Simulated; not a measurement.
# C (Fd-3m): Ga_C, q = +1

Aim: the structure, spin and electronic states of Ga_C in C (Fd-3m) with charge +1. The model is a cell of 128 host atoms with 1 C taken out and 1 Ga put in.

Program: an electronic-structure code. Level of theory: plane-wave PAW DFT, PBEsol and HSE06; relaxation and single points of a defect supercell at fixed charge in a uniform background. Results are calculated unless marked as measured.

### 1. Set-up

The cell holds 128 atoms: 127 C and 1 Ga. Its edges and angles: a = 10.052 Å, b = 10.052 Å, c = 10.052 Å, α = 60.0°, β = 60.0°, γ = 60.0°. It derives from C (space group Fd-3m). Nearest the centre at fractional (0.500, 0.500, 0.500): Ga85 at 0.00 Å, C86 at 1.54 Å, C54 at 1.54 Å, C78 at 1.54 Å, C84 at 1.54 Å, C53 at 2.51 Å, C55 at 2.51 Å, C83 at 2.51 Å. The cell carries charge +1.

Known beforehand: the electronic dielectric constant, 5.87, and the static one, 5.87, from a response run on this crystal (DFPT, PBEsol) at that run's own cell.

The cell's shortest repeat is 10.1 Å.

### 2. Relaxation, PBEsol

Random displacements of about 0.05 Å break the site symmetry at the start, so that the relaxation can reach a distorted minimum if there is one. Forces are taken at one point at (¼, ¼, ¼). The cell holds 1 electron fewer than the neutral one, with a uniform background that keeps it neutral on the whole.

qp1.relax/input.yaml reads:

```yaml
crystal:
  lattice:
    - [0.0, 1.77688093, 1.77688093]
    - [1.77688093, 0.0, 1.77688093]
    - [1.77688093, 1.77688093, 0.0]
  atoms:
    - { symbol: C, position: [0.0, 0.0, 0.0] }
    - { symbol: C, position: [0.25, 0.25, 0.25] }
  supercell: [4, 4, 4]
  defects: [{ substitution: { at: 84, symbol: Ga } }]
total_charge: 1
basis:
  ecutwfc: 420
  xc_grid: 2
hamiltonian:
  xc: pbesol
  pseudopotentials: { kind: paw, paw: { folder: soft_1 }, xc_functional: pbe }
kpoints:
  mp_grid: { grid: [1, 1, 1], shift: [0.25, 0.25, 0.25] }
scf:
  occupations: { method: fixed }
  max_iter: 80
output:
  forces: true
  charged_corrections:
    epsilon: 5.87
    static_epsilon: 5.87
    defect_position: [0.5, 0.5, 0.5]
relax:
  f_tol: 0.02
  max_steps: 60
  random_displacement: { amplitude: 0.05, seed: 3444 }
checkpoint:
  write: "../qp1.relax.run"
  compress: false
  write_wavefunctions: true
  write_every: 100000
```

The run is started by

```sh
$ dft run input.yaml --threads 8 --pin off --max-ram 18841MiB --backend cpu --events-out ev --progress --plain --runs-dir out
```

Numbers of over 12 decimals in the logs are rounded to 6 here.

The log of the run:

```text
[... repeated set-up lines and file paths are left out, and long positions are rounded to six places ...]
Engine: dft, aarch64-unknown-linux-gnu
Pseudopotentials: kind: paw
Pseudopotential: C, paw, valence charge 4, recommended cutoff 420 eV (normal), soft_1/C.paw
Pseudopotential: Ga, paw, valence charge 13, recommended cutoff 420 eV (normal), soft_1/Ga.paw
Functional definition: PBEsol
  exchange = pbesol_x
  correlation = pbesol_c
Crystal: 128 atoms, lattice volume = 718.100 Å³
Basis set: ecut = 420 eV, 14163 PW (Γ), exchange–correlation on 144×144×144 points (8 copies of the dense FFT grid, shifted against one another)
Bands: 388, of which v1, the nominal top of the filled ones, is band 260 counted from 1 (259 counted from 0)
Symmetry: 1 space group operations
k-points: 1
Non-local potential: C, projectors of the file, l = 0: 2, l = 1: 2, l = 2: 1
Non-local potential: Ga, projectors of the file, l = 0: 2, l = 1: 2, l = 2: 3, l = 3: 1
PAW form: soft (Blöchl's): semilocal exchange-correlation on the pseudo side does not see the compensation charge
PAW frozen core: C, regenerated for the run's functional, and the local potential with it (the file was generated under x = pbe(κ = 0.804, μ = 0.219515), c = pbe(β = 0.066725))
PAW frozen core: Ga, regenerated for the run's functional, and the local potential with it (the file was generated under x = pbe(κ = 0.804, μ = 0.219515), c = pbe(β = 0.066725))
PAW one-centre angular grid: C, 110 points (default); XC on 64 Gauss nodes
PAW one-centre angular grid: Ga, 590 points (default); XC on 64 Gauss nodes
Initial density: superposition of atomic densities (chi_scale 0.1, normalization cell, long waves kept (reshape's long-wave potential 0.34 eV rms))
Initial wavefunctions: pseudopotential atomic-orbital guess
Functional: x = pbesol(κ = 0.804, μ = 0.123457), c = pbesol(β = 0.046)
SCF iter   1: F=—  HF=-35101.620027 eV  |F-HF|=—  |Δ(HF+E_count)|=         —  Δρ=1.45e-1  dr2=1.31e2  ethr=3.10e-3  ⟨swp⟩=4.0  Hψ=1311  notcnv=0  defer=122
preconditioner: auto → Resta (q_TF=auto, 2.585 Å⁻¹)  ε∞=4.3  [insulator: Δε(μ)=0.175 eV  Ē_g=17.405 eV  n_scr=180 (ndim 8)  ℏωp=31.6 eV  f_vac=0.000  ε∞_Penn≈4.3]
SCF iter   2: F=—  HF=-35067.780491 eV  |F-HF|=—  |Δ(HF+E_count)|=    3.38e1  Δρ=7.67e-2  dr2=3.18e1  ethr=3.10e-3  ⟨swp⟩=3.0  Hψ=668  notcnv=0  defer=125
SCF iter   3: F=—  HF=-35056.899795 eV  |F-HF|=—  |Δ(HF+E_count)|=    1.09e1  Δρ=2.02e-2  dr2=3.43e0  ethr=3.10e-3  ⟨swp⟩=2.0  Hψ=538  notcnv=0  defer=126
SCF iter   4: F=—  HF=-35055.841890 eV  |F-HF|=—  |Δ(HF+E_count)|=    1.06e0  Δρ=1.01e-2  dr2=8.33e-1  ethr=6.60e-4  ⟨swp⟩=3.0  Hψ=645  notcnv=0  defer=121
SCF iter   5: F=—  HF=-35055.875670 eV  |F-HF|=—  |Δ(HF+E_count)|=   3.38e-2  Δρ=8.43e-3  dr2=7.25e-1  ethr=1.60e-4  ⟨swp⟩=3.0  Hψ=515  notcnv=0  defer=126
SCF iter   6: F=—  HF=-35055.792456 eV  |F-HF|=—  |Δ(HF+E_count)|=   8.32e-2  Δρ=6.21e-3  dr2=3.77e-1  ethr=1.39e-4  ⟨swp⟩=2.0  Hψ=274  notcnv=0  defer=126
SCF iter   7: F=—  HF=-35055.808382 eV  |F-HF|=—  |Δ(HF+E_count)|=   1.59e-2  Δρ=6.66e-3  dr2=4.27e-1  ethr=7.26e-5  ⟨swp⟩=3.0  Hψ=403  notcnv=0  defer=126
SCF iter   8: F=—  HF=-35055.792692 eV  |F-HF|=—  |Δ(HF+E_count)|=   1.57e-2  Δρ=6.16e-3  dr2=3.52e-1  ethr=7.26e-5  ⟨swp⟩=1.0  Hψ=269  notcnv=0  defer=119
SCF iter   9: F=—  HF=-35055.767478 eV  |F-HF|=—  |Δ(HF+E_count)|=   2.52e-2  Δρ=5.29e-3  dr2=2.64e-1  ethr=6.77e-5  ⟨swp⟩=2.0  Hψ=270  notcnv=0  defer=119
SCF iter  10: F=—  HF=-35055.779207 eV  |F-HF|=—  |Δ(HF+E_count)|=   1.17e-2  Δρ=5.59e-3  dr2=3.02e-1  ethr=5.08e-5  ⟨swp⟩=2.0  Hψ=270  notcnv=0  defer=119
[...]
SCF iter  71: F=—  HF=-35055.754205 eV  |F-HF|=—  |Δ(HF+E_count)|=   1.28e-6  Δρ=5.24e-4  dr2=2.76e-3  ethr=1.24e-7  ⟨swp⟩=1.0  Hψ=269  notcnv=0  defer=119
SCF iter  72: F=—  HF=-35055.754205 eV  |F-HF|=—  |Δ(HF+E_count)|=   6.45e-7  Δρ=2.20e-3  dr2=4.86e-2  ethr=1.24e-7  ⟨swp⟩=1.0  Hψ=269  notcnv=0  defer=119  recentre
SCF iter  73: F=—  HF=-35055.754206 eV  |F-HF|=—  |Δ(HF+E_count)|=   4.17e-7  Δρ=2.99e-3  dr2=8.93e-2  ethr=1.24e-7  ⟨swp⟩=1.0  Hψ=269  notcnv=0  defer=119
SCF iter  74: F=—  HF=-35055.754206 eV  |F-HF|=—  |Δ(HF+E_count)|=   1.78e-7  Δρ=1.30e-3  dr2=1.59e-2  ethr=1.24e-7  ⟨swp⟩=1.0  Hψ=269  notcnv=0  defer=119
SCF iter  75: F=—  HF=-35055.754205 eV  |F-HF|=—  |Δ(HF+E_count)|=   1.26e-6  Δρ=4.06e-4  dr2=1.58e-3  ethr=1.24e-7  ⟨swp⟩=1.0  Hψ=269  notcnv=0  defer=119
SCF iter  76: F=—  HF=-35055.754205 eV  |F-HF|=—  |Δ(HF+E_count)|=   1.13e-7  Δρ=2.01e-3  dr2=3.97e-2  ethr=1.24e-7  ⟨swp⟩=1.0  Hψ=269  notcnv=0  defer=119  recentre
SCF iter  77: F=—  HF=-35055.754205 eV  |F-HF|=—  |Δ(HF+E_count)|=   1.98e-7  Δρ=9.25e-4  dr2=8.06e-3  ethr=1.24e-7  ⟨swp⟩=1.0  Hψ=269  notcnv=0  defer=119
SCF iter  78: F=—  HF=-35055.754205 eV  |F-HF|=—  |Δ(HF+E_count)|=   1.30e-7  Δρ=3.11e-3  dr2=9.45e-2  ethr=1.24e-7  ⟨swp⟩=1.0  Hψ=661  notcnv=0  recentre
SCF iter  79: F=—  HF=-35055.754204 eV  |F-HF|=—  |Δ(HF+E_count)|=   1.07e-6  Δρ=1.19e-3  dr2=1.33e-2  ethr=1.24e-7  ⟨swp⟩=1.0  Hψ=661  notcnv=0
SCF iter  80: F=—  HF=-35055.754204 eV  |F-HF|=—  |Δ(HF+E_count)|=   4.36e-7  Δρ=3.54e-4  dr2=1.26e-3  ethr=1.24e-7  ⟨swp⟩=1.0  Hψ=661  notcnv=0
Error: did not converge after 80 iterations: dr2 = 1.26e-3 (threshold 1.00e-5), under the density mixer `msr1`, which `scf.mixing.algorithm: auto` chose by the deck's other keys (type `scf.mixing.algorithm: msr1` to keep it); [...]
```

Elapsed: 33 s, on 8 threads of Arm Neoverse V2, shared host; peak memory 1.7 GiB.

Residual by cycle:

cycle, log10 residual and a bar from the least value:
```
        1        2.1 ##############################
        8       -0.5 ###############
       15       -1.5 #########
       23       -1.0 ############
       30       -2.1 #####
       37       -1.5 ########
       44       -2.9 
       51       -2.4 ###
       58       -1.7 #######
       66       -2.1 #####
       73       -1.0 ###########
       80       -2.9
```

No converged result was reached; the numbers in the log don't describe the system.

After 80 cycles the residual stands at 0.0013, against 0.0031 at cycle 41 and a least value of 6.4e-4. The cap of 80 cycles in the input ended the loop.

The program's message: “Error: did not converge after 80 iterations: dr2 = 1.26e-3 (threshold 1.00e-5), under the density mixer `msr1`, which `scf.mixing.algorithm: auto` chose by the deck's other keys (type `scf.mixing.algo …”

### 3. Relaxation

Random displacements of about 0.05 Å break the site symmetry at the start, so that the relaxation can reach a distorted minimum if there is one. Forces are taken at one point at (¼, ¼, ¼). The cell holds 1 electron fewer than the neutral one, with a uniform background that keeps it neutral on the whole.

The mend: a small smearing, so that levels that cross can share an electron.

qp1.relax_smeared/input.yaml, as its differences from qp1.relax/input.yaml of step 2:

```diff
@@ -20,3 +20,3 @@
 scf:
-  occupations: { method: fixed }
+  occupations: { method: fermi_dirac, width: 0.01 }
   max_iter: 80
@@ -33,3 +33,3 @@
 checkpoint:
-  write: "../qp1.relax.run"
+  write: "../qp1.relax_smeared.run"
   compress: false
```

The log of the run:

```text
[...]
Crystal: 128 atoms, lattice volume = 718.100 Å³
Basis set: ecut = 420 eV, 14163 PW (Γ), exchange–correlation on 144×144×144 points (8 copies of the dense FFT grid, shifted against one another)
Bands: 388, of which v1, the nominal top of the filled ones, is band 260 counted from 1 (259 counted from 0)
Symmetry: 1 space group operations
k-points: 1
[...]
SCF iter   1: F=—  HF=-35101.619397 eV  |F-HF|=—  |Δ(HF+E_count)|=         —  Δρ=1.45e-1  dr2=1.31e2  ethr=3.10e-3  ⟨swp⟩=5.0  Hψ=1433  notcnv=0  defer=110
[...]
SCF iter  10: F=-35055.781566 eV  HF=-35055.781573 eV  |F-HF|=7.27e-6  |Δ(HF+E_count)|=   1.26e-8  Δρ=2.73e-5  dr2=8.46e-6  ethr=1.92e-9  ⟨swp⟩=4.0  Hψ=927  notcnv=0
SCF 1 converged in 10 iterations: F = -35055.781566 eV  dr2 = 8.46e-6
[...]
relax step   1: F+E_penalty+E_count = -35055.78156604 eV  Δ(F+E_penalty+E_count) = +0.000e0 eV  max|allowed force component| = 1.245e1 eV/Å  Δτ_max = 0.0000 Å  (10 SCF iters, dr2 threshold 1.00e-5 eV, accepted)
[... the SCF cycles and remarks between the steps are left out from here to the last step ...]
relax step   2: F+E_penalty+E_count = -35068.08675937 eV  Δ(F+E_penalty+E_count) = -1.231e1 eV  max|allowed force component| = 5.116e0 eV/Å  Δτ_max = 0.1538 Å  (9 SCF iters, dr2 threshold 1.00e-4 eV, accepted)
relax step   3: F+E_penalty+E_count = -35070.81466493 eV  Δ(F+E_penalty+E_count) = -2.728e0 eV  max|allowed force component| = 3.729e0 eV/Å  Δτ_max = 0.2000 Å  (11 SCF iters, dr2 threshold 1.00e-4 eV, accepted)
relax step   4: F+E_penalty+E_count = -35071.29505222 eV  Δ(F+E_penalty+E_count) = -4.804e-1 eV  max|allowed force component| = 5.532e-1 eV/Å  Δτ_max = 0.1724 Å  (9 SCF iters, dr2 threshold 1.00e-4 eV, accepted)
relax step   5: F+E_penalty+E_count = -35070.31354676 eV  Δ(F+E_penalty+E_count) = +9.815e-1 eV  max|allowed force component| = 3.296e0 eV/Å  Δτ_max = 0.1147 Å  (6 SCF iters, dr2 threshold 1.91e-5 eV, rejected (line search))
relax step   6: F+E_penalty+E_count = -35071.32647568 eV  Δ(F+E_penalty+E_count) = -3.142e-2 eV  max|allowed force component| = 2.679e-1 eV/Å  Δτ_max = 0.0177 Å  (11 SCF iters, accepted)
relax step   7: F+E_penalty+E_count = -35070.55132689 eV  Δ(F+E_penalty+E_count) = +7.751e-1 eV  max|allowed force component| = 2.038e0 eV/Å  Δτ_max = 0.1000 Å  (7 SCF iters, dr2 threshold 4.49e-6 eV, rejected (line search))
relax step   8: F+E_penalty+E_count = -35071.34296902 eV  Δ(F+E_penalty+E_count) = -1.649e-2 eV  max|allowed force component| = 2.595e-1 eV/Å  Δτ_max = 0.0084 Å  (10 SCF iters, accepted)
relax step   9: F+E_penalty+E_count = -35071.13585062 eV  Δ(F+E_penalty+E_count) = +2.071e-1 eV  max|allowed force component| = 1.603e0 eV/Å  Δτ_max = 0.0489 Å  (6 SCF iters, dr2 threshold 1.58e-5 eV, rejected (line search))
relax step  10: F+E_penalty+E_count = -35071.35497396 eV  Δ(F+E_penalty+E_count) = -1.200e-2 eV  max|allowed force component| = 1.003e-1 eV/Å  Δτ_max = 0.0073 Å  (11 SCF iters, accepted)
relax step  11: F+E_penalty+E_count = -35071.35543374 eV  Δ(F+E_penalty+E_count) = -4.598e-4 eV  max|allowed force component| = 6.912e-2 eV/Å  Δτ_max = 0.0047 Å  (6 SCF iters, dr2 threshold 1.50e-6 eV, accepted)
relax step  12: F+E_penalty+E_count = -35071.35586269 eV  Δ(F+E_penalty+E_count) = -4.289e-4 eV  max|allowed force component| = 1.318e-2 eV/Å  Δτ_max = 0.0018 Å  (6 SCF iters, dr2 threshold 7.14e-7 eV, accepted)
iter 1 solved again at ethr=1.17e-12 eV; its pass at ethr=3.10e-3 eV (dr2=6.09e-9 eV) is discarded
[...]
SCF iter   6: F=-35071.355863 eV  HF=-35071.355863 eV  |F-HF|=0.00e0  |Δ(HF+E_count)|=  1.46e-11  Δρ=6.17e-9  dr2=5.56e-13  ethr=1.00e-12  ⟨swp⟩=1.0  Hψ=662  notcnv=0
SCF 13 converged in 6 iterations: F = -35071.355863 eV  dr2 = 5.56e-13
relax step  13: F+E_penalty+E_count = -35071.35586269 eV  Δ(F+E_penalty+E_count) = -3.987e-9 eV  max|allowed force component| = 1.321e-2 eV/Å  Δτ_max = 0.0000 Å  (6 SCF iters, accepted)
NSCF: frozen V_eff on 1 k-points
the band table was solved once a step of the walk had ended and its energy, with any forces and stress, was formed, with the checks that follow a solve (1663 applications of the Hamiltonian). They found nothing against the state; [...]
SCF converged after 6 iterations
Free energy (F): -35071.355863 eV
[...]
Internal energy: -35071.355700 eV  (E = F + TS)
E sigma→0 (E₀):  -35071.355782 eV
Entropy (-TS):   -0.000162 eV (-0.001 meV/atom)
Fermi energy:    14.016895 eV
[...]
--- Forces (eV/Å), atoms counted from 1 ---
  atom   1  C     -0.00205862     0.00313206    -0.00199493
  atom   2  C     -0.00175257     0.00245250    -0.00038943
  [... 50 atoms left out ...]
  atom  53  C      0.00024402     0.00086692    -0.00125542
  atom  54  C      0.00063865     0.00130664     0.00520900
  atom  55  C     -0.00155489     0.00335931     0.00148705
  [... 5 atoms left out ...]
  atom  61  C      0.00123043     0.00096200    -0.00304360
  [... 16 atoms left out ...]
  atom  78  C      0.00693363    -0.00447376     0.00835354
  atom  79  C      0.00057980    -0.00147474     0.00043164
  [... 4 atoms left out ...]
  atom  84  C     -0.00915884    -0.00902705     0.01006504
  atom  85  Ga     0.00780186    -0.00219649    -0.01321385
  atom  86  C      0.00421111     0.00192156     0.00248278
  atom  87  C     -0.00171773    -0.00256196     0.00320348
  [... 41 atoms left out ...]
  max |Σ_I F_I| component: 3.01e-7 eV/Å
--- Charged-cell corrections in eV (Makov–Payne, q = +1.000 e, ε = 5.870) ---
  F (periodic)     = -35071.355863  (uncorrected; the corrections below are reported, never added to it)
  E_corr1          = +0.395605  (monopole, q²α_M/2εL)
  F Makov-Payne    = -35070.960258  (F + E_corr1; no measured alignment; for a localised charge, not one spread in a band: unchecked)
  no potential alignment in this run, which stands beside a crystal: run the host's input off dft write-host-input, and read the two finished runs by dft place-levels (neither reads a slab, a wire or a sheet, whose cell leaves a vacuum)
--- Band table (eV) ---
[...]
--- Relaxed structure (13 steps of the walk, 10 accepted, 0 SCFs on fresh bases) ---
  F+E_penalty+E_count = -35071.35586269 eV   max|allowed force component| = 1.321e-2 eV/Å
  atoms:
    - { symbol: C, position: [5.218658839710204e-5, -9.35389032428106e-6, -2.631314880271751e-5] }
    - { symbol: C, position: [0.062679, 0.062134, 0.062604] }
    [... 50 atoms left out ...]
    - { symbol: C, position: [0.244174, 0.500920, 0.501429] }
    - { symbol: C, position: [0.282240, 0.568398, 0.575357] }
    - { symbol: C, position: [0.242294, 0.501945, 0.754507] }
    [... 5 atoms left out ...]
    - { symbol: C, position: [0.246753, 0.752871, 0.500746] }
    [... 16 atoms left out ...]
    - { symbol: C, position: [0.572175, 0.279565, 0.572225] }
    - { symbol: C, position: [0.499253, 0.249361, 0.751256] }
    [... 4 atoms left out ...]
    - { symbol: C, position: [0.575343, 0.568446, 0.282244] }
    - { symbol: Ga, position: [0.498972, 0.504988, 0.498753] }
    - { symbol: C, position: [0.572795, 0.571907, 0.572760] }
    - { symbol: C, position: [0.501129, 0.502334, 0.753578] }
    [... 41 atoms left out ...]
```

Elapsed: 1.7 min, on 8 threads; peak memory 2 GiB.

The steps of the relaxation:

```tsv
step	energy less that of the first step (eV)	largest force component (eV/Å)
1	0.0000	12.4489
2	-12.3052	5.1161
3	-15.0331	3.7294
4	-15.5135	0.5532
5	-14.5320	3.2962
6	-15.5449	0.2679
7	-14.7698	2.0382
8	-15.5614	0.2595
9	-15.3543	1.6031
10	-15.5734	0.1003
11	-15.5739	0.0691
12	-15.5743	0.0132
13	-15.5743	0.0132
```

Relaxation steps 5, 7, 9 were tried and not accepted.

The atoms that moved most (Å, from the sites as typed, ahead of the random displacement):

```tsv
atom	dx	dy	dz	length
C78	-0.165	0.137	-0.166	0.271
C54	0.133	-0.125	-0.174	0.252
C84	-0.173	-0.125	0.133	0.251
C86	0.140	0.145	0.140	0.245
C115	-0.041	-0.024	0.046	0.067
C55	0.046	-0.024	-0.041	0.066
C93	0.042	0.023	0.042	0.064
C87	0.042	0.032	0.024	0.058
```

The largest force component ends at 0.0132 eV/Å, within the tolerance of 0.02 eV/Å. The energy fell by 15.57 eV, counted from the randomly displaced start.

Neighbours of Ga85 at the end:

```tsv
atom	distance (Å)
C86	1.763
C84	1.779
C54	1.780
C78	1.850
C61	2.514
C91	2.514
C93	2.534
C109	2.552
C79	2.554
C117	2.558
C87	2.559
C83	2.568
C53	2.568
C115	2.575
C55	2.576
C77	2.587
```

(Part 1 of 2 ends here.)

[Logs are printed without paths, hosts, clocks, repeated set-up lines and the standing remarks that a program may print on its own settings, such as how far it seeks lower states.]

[Hosts, paths, dates, database ids (printed as entryN), source tags and the programs' standing remarks are cut or masked in the printed files.]

[A defect's name tells the site on which it was built; relaxed atoms can leave that site.]

[For some hosts the program warned that the k-mesh of the response run may be too coarse for force constants and the static dielectric constant; such warnings are not shown here.]
